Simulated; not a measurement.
# Y_Zn in ZnO (P6_3mc), charge −1, part 2 of 2

How does the lattice of ZnO (P6_3mc) respond to Y_Zn at charge −1, and which states lie at the filling edge? The model is a cell of 72 host atoms with 1 Zn taken out and 1 Y put in.

Plane-wave PAW DFT, r2SCAN; relaxation and single points of a defect supercell at fixed charge in a uniform background.

So far: The structure; Geometry, r2SCAN.

### 2. Geometry, r2SCAN (continued)

Level of this step: plane-wave PAW DFT, r2SCAN; relaxation of all atoms of a defect supercell at fixed charge in a uniform background; PAW set soft_1.

The steps of the relaxation:

```tsv
step	energy less that of the first step (eV)	largest force component (eV/Å)
1	0.0000	3.0127
2	-1.7513	0.7925
3	-1.7670	1.0250
4	-2.2675	0.1257
5	-2.2830	0.0914
6	-2.2848	0.0855
7	-2.2905	0.0112
8	-2.2905	0.0114
```

The atoms that moved most (Å, from the sites as typed, ahead of the random displacement, the mean shift of all atoms taken out):

```tsv
atom	dx	dy	dz	length
O35	0.156	-0.095	-0.068	0.195
O36	-0.011	0.004	0.182	0.183
O11	-0.156	-0.082	-0.048	0.183
O43	-0.009	0.169	-0.045	0.175
Zn33	0.075	-0.044	-0.095	0.129
Zn9	-0.073	-0.046	-0.071	0.112
Y38	0.009	-0.010	-0.110	0.111
Zn34	0.005	-0.003	0.111	0.111
```

The largest force component ends at 0.0114 eV/Å, within the tolerance of 0.02 eV/Å. The energy fell by 2.29 eV, counted from the randomly displaced start.

Neighbours of Y38 at the end:

```tsv
atom	distance (Å)
O35	2.120
O43	2.123
O11	2.124
O40	2.156
O36	2.942
Zn9	3.228
Zn41	3.230
Zn33	3.238
```

### 3. Single point

Defect states can disperse in a cell of this size, so the energy is taken again at a 2×2×2 shifted mesh, on the relaxed structure. This run also reports how far each state near the gap is spread, and the spin density at the nuclei.

The sampling is now a 2×2×2 shifted mesh.

Input file qm1_M2.point/input.yaml:

```yaml
crystal:
  checkpoint: "../qm1_M2.relax.run"
  host: checkpoint
total_charge: -1
basis:
  ecutwfc: 500
  xc_grid: 2
hamiltonian:
  xc: r2scan
  pseudopotentials: { kind: paw, paw: { folder: soft_1 } }
kpoints:
  mp_grid: { grid: [2, 2, 2], shift: [0.5, 0.5, 0.5] }
magnetization:
  spin_polarized: true
  initial_magnetization: 2
  spin_locking: { lock_magnetization: hard }
scf:
  occupations: { method: fermi_dirac, width: 0.01 }
  max_iter: 60
output:
  forces: true
  eigenvalues: true
  charged_corrections:
    epsilon: [5.3, 5.3, 5.34]
    static_epsilon: [10.07, 10.07, 10.93]
    defect_position: [0.444444, 0.555556, 0.500209]
  eigenstates: { localisation: true }
  populations: true
  efg: {}
checkpoint:
  read: "../qm1_M2.relax.run"
  write: "../qm1_M2.point.run"
  compress: false
  write_wavefunctions: false
  write_every: 100000
```

Started as:

```
> dft run input.yaml --threads 4 --pin off --max-ram 15073MiB --backend cpu --events-out ev --progress --plain --runs-dir out
```

Numbers of over 12 decimals in the logs are rounded to 6 here.

What it wrote:

```text
[...]
crystal.checkpoint: the structure is that of <dir>, a `relax` run, at its step 8: its result, under r2scan at a charge of -1 e; 72 atoms read, 0 with a starting moment; crystal.structure_sha256 for this input is
Y: output.efg is read without spin–orbit coupling, which moves field gradients at and beside such atoms by some per cent and up to a factor of two; PAW files take it under magnetization.noncollinear and magnetization.spin_orbit
[...]
Crystal: 72 atoms, lattice volume = 850.248 Å³
Basis set: ecut = 500 eV, 21561 PW (Γ), exchange–correlation on 144×144×160 points (8 copies of the dense FFT grid, shifted against one another)
Bands: 397, of which v1, the nominal top of the filled ones, is band 324 counted from 1 (323 counted from 0)
Symmetry: 1 space group operations
[...]
k-points: 4 of 8 (time reversal used)
[...]
Stability of the state it starts from, as read at its close in the collinear treatment: not read, because the mixer in use, unlike msr1, does not test its closes by its own steps (another_mixer); its run was given moments
Starting moments: Σ|m| = 2 μB on 72 of 72 sites; this step starts from the density that it was given
[...]
SCF iter  12: F=-140744.272037 eV  HF=-140744.272037 eV  |F-HF|=4.28e-9  |Δ(HF+E_count)|=   4.39e-9  Δρ=6.78e-7 (↑6.78e-7 ↓6.54e-7)  dr2=1.06e-8  dr2_τ=6.01e-11  dr2_m=1.15e-10  M=2.000 μB ∫|m|=2.067 μB  ethr=4.37e-12  ⟨swp⟩=2.5  Hψ=5808  notcnv=0
SCF 1 converged in 12 iterations: F = -140744.272037 eV  dr2 = 1.06e-8
[...]
this state was not tested for a lower state beside it, because the mixer in use, unlike msr1, does not test its closes by its own steps (another_mixer; see scf.mixing.algorithm and scf.lower_state_search)
SCF converged after 12 iterations
Magnetization: 2.0000 μB (325.0000 up, 323.0000 down)
Absolute magnetization: 2.0931 μB (∫|ρ↑−ρ↓|, with the PAW one-centre terms)
[...]
Per-site moments (μB) at R_I (Å): [(0.00422278, 0.809703), (0.00316202, 0.807570), (0.024259, 0.810319), [... 69 left out ...]
Free energy (F): -140744.272037 eV
[...]
Internal energy: -140744.271757 eV  (E = F + TS)
E sigma→0 (E₀):  -140744.271897 eV
Entropy (-TS):   -0.000280 eV (-0.004 meV/atom)
Fermi energy:    9.860304 (↑ 10.577908, ↓ 8.142906) eV
[...]
--- Forces (eV/Å), atoms counted from 1 ---
  atom   1  Zn    -0.01532190     0.01572090    -0.01222710
  atom   2  Zn    -0.04507294     0.01181906     0.03102661
  [... 8 atoms left out ...]
  atom  11  O      0.06159463    -0.03025641     0.02165217
  [... 1 atom left out ...]
  atom  13  Zn    -0.05812348     0.04110426     0.01371583
  atom  14  Zn     0.01000246    -0.01012076     0.02070872
  [... 20 atoms left out ...]
  atom  35  O     -0.00121776     0.01262675    -0.01088125
  atom  36  O      0.08454970    -0.02598525     0.01685678
  atom  37  Zn    -0.00011739     0.04387466    -0.01256920
  atom  38  Y     -0.06518657     0.04039703     0.02444329
  [... 1 atom left out ...]
  atom  40  O      0.05953630    -0.06750212    -0.01467454
  [... 2 atoms left out ...]
  atom  43  O      0.06626257    -0.02755993     0.00282775
  [... 1 atom left out ...]
  atom  45  Zn    -0.03255266     0.02467741     0.02414218
  [... 27 atoms left out ...]
  max |Σ_I F_I| component: 1.41e-2 eV/Å
--- PAW observables at the nuclei: V_zz in 10²¹ V/m², potentials from the cell's mean, atoms counted from 1 ---
  [... 20 lines on atoms farther from the defect left out ...]
  atom  11  O  V_zz =    -5.064824   η = 0.1116   by run symmetry: allowed
            electrostatic potential = -624.266514 V   contact ρ = 2155.754438 e/Å³   contact ρ_s (e/Å³): all electrons +0.468862, valence +0.474412
  [... 2 lines on atoms farther from the defect left out ...]
  atom  13  Zn V_zz =    +1.665479   η = 0.7066   by run symmetry: allowed
[...]
atom  14  Zn V_zz =    +2.215754   η = 0.8071   by run symmetry: allowed
[...]
atom  35  O  V_zz =    -5.121292   η = 0.1088   by run symmetry: allowed
[...]
atom  36  O  V_zz =    -0.232639   η = 0.4837   by run symmetry: allowed
[...]
atom  37  Zn V_zz =    +2.130181   η = 0.4783   by run symmetry: allowed
[...]
atom  38  Y  V_zz =    +2.852486   η = 0.3918   by run symmetry: allowed
[...]
atom  40  O  V_zz =    -4.415583   η = 0.0301   by run symmetry: allowed
[...]
atom  43  O  V_zz =    -5.027291   η = 0.1108   by run symmetry: allowed
[...]
atom  45  Zn V_zz =    +1.677184   η = 0.6577   by run symmetry: allowed
[...]
F Makov-Payne    = n/a  (the rows are of the electrons' constant alone; dft place-levels tells what screens the charge)
[...]
--- Band table (eV; the first three rows and the last of 8) ---
[...]
[... further k-points left out ...]
--- Löwdin populations: 72 sites ---
  site symbol       q [e]    m [muB]
     0     Zn     10.5528     0.0387
     1     Zn     10.5479     0.0294
  [... 8 atoms left out ...]
    10      O      7.1242     0.0168
  [... 1 atom left out ...]
    12     Zn     10.5384     0.0263
    13     Zn     10.5333     0.0239
  [... 20 atoms left out ...]
    34      O      7.1239     0.0201
    35      O      7.2879     0.0217
    36     Zn     10.5576     0.0443
    37      Y     10.0822     0.0542
  [... 1 atom left out ...]
    39      O      7.1317     0.0195
  [... 2 atoms left out ...]
    42      O      7.1240     0.0168
  [... 1 atom left out ...]
    44     Zn     10.5368     0.0257
  [... 27 atoms left out ...]
  spilling = 0.009138 (of n_electrons = 648.000000)
```

Wall time 10 min (4 threads of Arm Neoverse V1, shared host); peak memory 8.4 GiB.

Reading the cycles: dr2 is the Hartree energy of the density residual (eV), the measure of convergence; HF is the Harris–Foulkes estimate of the energy, which meets the free energy F at convergence.

Under r2SCAN at a 2×2×2 shifted mesh the largest force component on this structure is 0.08 eV/Å.

From eigenstates.tsv, first k-point; energies on the run's zero. The participation number counts the atoms that a state is spread over, of 72; bands count from 0.

```tsv
spin	band	energy (eV)	occupation	participation	largest share on	share
down	317	6.681	1.00	51.4	O4	0.04
down	318	6.740	1.00	56.5	O63	0.03
down	319	6.752	1.00	54.7	O31	0.04
down	320	6.764	1.00	52.8	O44	0.03
down	321	6.899	1.00	55.6	O51	0.03
down	322	6.969	1.00	53.1	O55	0.04
down	323	9.789	0.00	70.8	O3	0.02
down	324	10.624	0.00	58.5	Zn22	0.03
down	325	10.701	0.00	59.4	O16	0.02
down	326	10.960	0.00	69.3	O64	0.02
down	327	11.540	0.00	56.3	O3	0.03
up	319	6.714	1.00	54.9	O31	0.04
up	320	6.727	1.00	53.7	O44	0.04
up	321	6.860	1.00	55.7	O51	0.03
up	322	6.933	1.00	53.1	O55	0.04
up	323	9.704	1.00	70.6	O3	0.02
up	324	10.522	1.00	58.2	Zn22	0.03
up	325	10.632	0.00	59.6	O16	0.02
up	326	10.877	0.00	69.0	O64	0.02
up	327	11.442	0.00	56.2	O3	0.03
up	328	11.559	0.00	57.8	O52	0.03
up	329	12.296	0.00	57.0	Y38	0.04
```

Under r2SCAN at the first k-point of a 2×2×2 shifted mesh, the highest filled state is spin up, spread over 58 of 72 atoms, and the lowest empty one, 0.73 eV below it, is spin down, spread over 71 of 72 atoms.

Valence electrons by atom (Löwdin), nearest atoms first, with the excess over far atoms of the same element, which can also hold differences between inequivalent host sites (the log counts sites from 0):

```tsv
atom	distance from the centre (Å)	electrons	excess
Y38	0.11	10.082	-
O40	2.05	7.132	-0.194
O43	2.15	7.124	-0.202
O11	2.15	7.124	-0.202
O35	2.17	7.124	-0.202
O36	3.05	7.288	-0.038
Zn37	3.29	10.558	0.009
Zn13	3.29	10.538	-0.010
```

The atoms' spheres hold 0.88 of the 2 μB, none over 0.03 μB.

Isotropic hyperfine couplings from the contact spin densities (Fermi contact term with core polarisation, no dipolar part), the largest:

```tsv
atom	isotope	distance from the centre (Å)	contact spin density (e/Å³)	A (MHz)
O67	17O	3.78	1.29	-58.1
O3	17O	3.77	1.28	-57.6
O39	17O	5.00	1.20	-53.9
O32	17O	3.79	1.16	-51.9
O24	17O	5.93	1.14	-51.3
O64	17O	3.79	1.11	-49.8
Zn22	67Zn	5.60	2.26	47.0
O36	17O	3.05	1.04	-46.7
O60	17O	4.62	0.971	-43.6
O19	17O	3.76	0.958	-43.0
```

### 4. What came out

- charge: −1
- total moment: 2.00 μB, locked in the input
- energy over the lowest state of this charge, uncorrected: 1.06 eV
- energy gained in the first finished relaxation of this state as set up: 2.29 eV, from the randomly displaced start
- largest displacement from the ideal sites: 0.20 Å
- neighbours of Y38: O 2.12, O 2.12, O 2.12, O 2.16, O 2.94, Zn 3.23, Zn 3.23, Zn 3.24 Å
- move of Y38 off its site: 0.11 Å
- highest filled state at the first k-point: spin up, spread over 58 of 72 atoms
- lowest empty state at the first k-point: 0.73 eV below it, spin down, spread over 71 of 72 atoms

What this shows: At charge −1 the cell relaxes by 2.29 eV from its start (a figure that depends in part on that start) in its first finished relaxation; after the last one (r2SCAN) atoms stand up to 0.20 Å from the ideal sites; at the first k-point the highest filled state is spread over 58 of 72 atoms and the lowest empty one lies 0.73 eV below it. Another run of this charge, with another spin or start, lies 1.06 eV lower under r2SCAN at a 2×2×2 shifted mesh, so this is not the ground state. The energy fell by 2.290 eV from the randomly displaced start; against the sites as typed, O35 ends farthest off, by 0.20 Å, once the mean shift is taken out. Under r2SCAN the spin or a carrier reads as spread out; as far as it is, those hyperfine couplings shrink as the cell grows and aren't those of a centre alone. Limits: r2SCAN makes the gap too small and tends to spread out bound carriers.

[Logs are printed without paths, hosts, clocks, repeated set-up lines and the standing remarks that a program may print on its own settings, such as how far it seeks lower states.]

[Hosts, paths, dates, database ids (printed as entryN), source tags and the programs' standing remarks are cut or masked in the printed files.]

[A defect's name tells the site on which it was built; relaxed atoms can leave that site.]

[For some hosts the program warned that the k-mesh of the response run may be too coarse for force constants and the static dielectric constant; such warnings are not shown here.]
